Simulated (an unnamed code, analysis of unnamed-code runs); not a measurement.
# Calculated records

```cif
data_li24as8h
_symmetry_space_group_name_H-M 'P 1'
_symmetry_Int_Tables_number 1
_cell_length_a 10.7686
_cell_length_b 10.7686
_cell_length_c 8.8589
_cell_angle_alpha 128.772
_cell_angle_beta 128.772
_cell_angle_gamma 88.261
_cell_volume 501.77
loop_
_atom_site_label
_atom_site_type_symbol
_atom_site_fract_x
_atom_site_fract_y
_atom_site_fract_z
_atom_site_occupancy
Li1 Li 0.11620 0.12394 0.99996 1
Li2 Li 0.12565 0.63242 0.50538 1
Li3 Li 0.62362 0.13467 0.50343 1
Li4 Li 0.61984 0.62728 0.99993 1
Li5 Li 0.35892 0.33817 0.96956 1
Li6 Li 0.37964 0.87164 0.49788 1
Li7 Li 0.89162 0.38473 0.50686 1
Li8 Li 0.88318 0.87076 0.00052 1
Li9 Li 0.10310 0.44520 0.96938 1
Li10 Li 0.12002 0.94226 0.48167 1
Li11 Li 0.63762 0.44695 0.50056 1
Li12 Li 0.64504 0.00206 0.08134 1
Li13 Li 0.20816 0.37909 0.50583 1
Li14 Li 0.21363 0.87920 0.00762 1
Li15 Li 0.70940 0.37652 0.00473 1
Li16 Li 0.71541 0.89627 0.50872 1
Li17 Li 0.36074 0.04091 0.99174 1
Li18 Li 0.36721 0.53182 0.48596 1
Li19 Li 0.88335 0.03885 0.50682 1
Li20 Li 0.87207 0.54413 0.00374 1
Li21 Li 0.29232 0.12312 0.49596 1
Li22 Li 0.28894 0.62431 0.99523 1
Li23 Li 0.79702 0.12682 0.00629 1
Li24 Li 0.80696 0.62907 0.51326 1
As25 As 0.45183 0.30009 0.49665 1
As26 As 0.45423 0.79732 0.00753 1
As27 As 0.95405 0.29857 0.00250 1
As28 As 0.95246 0.79637 0.49940 1
As29 As 0.03637 0.19631 0.49302 1
As30 As 0.05093 0.70572 0.00220 1
As31 As 0.54994 0.19728 0.00721 1
As32 As 0.55590 0.70569 0.48878 1
H33 H 0.54651 0.61698 0.25652 1
_calc_subject 'Migration in Li3As (P6_3/mmc): H_i hop between interstitial places, charge +1'
_calc_method 'plane-wave PAW DFT, PBEsol; relaxation of all atoms of a defect supercell at fixed charge in a uniform background (and 1 further level or step)'
_calc_program 'unnamed code'
_calc_settings_of_one_run 'cutoff 420 eV, 1×1×1 k-mesh, smearing width 0.01 eV, hop length ideal 2.06072 Å'
_calc_cost '5 runs, 19 min in all on 4 threads of AMD EPYC 7R43, shared host (the runs of this entry)'
_calc_notes 'The cell carries charge +1 in a uniform background. One k-point samples the zone, so gaps and level spacings can miss the band edges. Limits: sampling at the zone centre alone can move energies of charged and open-shell states by tenths of an eV or more in cells of this size; periodic copies of the defect are only 8.7 Å apart.'
_calc_barrier_forward '0.30 eV'
_calc_barrier_backward '0.47 eV'
_calc_end_less_start '-0.17 eV'
_calc_hop_length '1.37 Å'
_calc_band_iterations_as_the_log_counts_them '8'
```

[Logs are printed without paths, hosts, clocks, repeated set-up lines and the standing remarks that a program may print on its own settings, such as how far it seeks lower states.]

[Hosts, paths, dates, database ids (printed as entryN), source tags and the programs' standing remarks are cut or masked in the printed files.]
